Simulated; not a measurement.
CuH4Cl2O2 (Eriochalcite), space group Pmna: magnon branches.

Method: PBEsol with U = 6 eV on Cu d; plane-wave spin-polarised DFT, collinear, default PAW files, exchange couplings from one run's states. Run with cutoff 420 eV, 4×4×4 k-mesh, Fermi-Dirac occupations, smearing width 0.05 eV, search for lower states off, 4×4×4 mesh for the sums, bands up to c147, PAW set soft 2, starting moments on Cu, summing to 0 μB. Functional: PBEsol with U = 6 eV on Cu d. The state is antiferromagnetic and need not be the lowest. Couplings at constrained moments. The cell is a database entry; whether it is the phase that this substance takes at low temperature was not checked, so the results belong to this structure alone. The program's own search for lower states was off in the run that this rests on.

Adiabatic magnons with no anisotropy gap and no damping. Magnon branches along the path, in meV:

```csv
point,branch 1,branch 2,branch 3,branch 4
Γ,0.0,0.0,2.2,2.2
0.45 of the way,0.7,0.7,2.0,2.0
(1/2 0 0),1.5,1.5,1.5,1.5
0.45 of the way,2.7,2.7,2.7,2.7
(1/2 1/2 0),3.8,3.8,3.8,3.8
0.55 of the way,2.4,2.4,3.0,3.0
Γ,0.0,0.0,2.2,2.2
0.55 of the way,3.0,3.0,4.0,4.0
(0 0 1/2),3.0,3.0,3.0,3.0
0.55 of the way,3.5,3.5,3.5,3.5
(1/2 1/2 1/2),3.8,3.8,3.8,3.8
0.45 of the way,2.8,2.8,2.8,2.8
(0 1/2 0),3.7,3.7,3.7,3.7
```

The magnon branches as a text plot (rows in meV; labels by their first letter):

```
    3.9 |                             ***
    3.8 |              ***                          ****
    3.6 |                 **             *        **            *
    3.4 |             *    **                   **      *      *
    3.3 |            *       *       *    *    *         *
    3.1 |           *       *          **    **               *
    2.9 |                     *       *  ****             *  *
    2.8 |                    * *    *                      **
    2.6 |                       *
    2.4 |          *          *
    2.3 |                        **
    2.1 |****     *                * *
    1.9 |    *                 *
    1.8 |     *  *
    1.6 |      **
    1.4 |      *                *   *
    1.3 |
    1.1 |    **                  *
    0.9 |
    0.8 |   *
    0.6 |  *                      *
    0.4 |
    0.3 | *
    0.1 |*                         *
         Γ      ^       ^          Γ       ^          ^         ^
```

Question: Read off the main features.

Without anisotropy a common turn of all spins costs nothing, so the lowest branch starts at zero at Γ. It rises linearly in q, as in an antiferromagnet. The highest branch reaches 4.02 meV on this path, between Γ and (0 0 1/2). No branch goes negative on this path.

Cost of the run (SCF, exchange couplings and bands, from a saved state, PBEsol+U, spin-polarised, CuH4Cl2O2, 36 atoms, k-mesh 4×4×4, cutoff 420 eV): 30 s of wall time on 1 × NVIDIA GB200 (shared by up to 2 runs) with 32 threads of Arm Neoverse V2, shared host. The earlier runs whose files it reads are not counted.

[Logs and program files are shortened in this print: banners, set-up blocks, solver, clock and traceback lines can be left out without a mark of their own.]

[Logs are printed without paths, hosts, clocks, repeated set-up lines and the standing remarks that a program may print on its own settings, such as how far it seeks lower states.]

[Hosts, paths, dates, database ids (printed as entryN), source tags and the programs' standing remarks are cut or masked in the printed files.]

[Where a cell is said to come from a database of computed structures, the database is the Materials Project.]
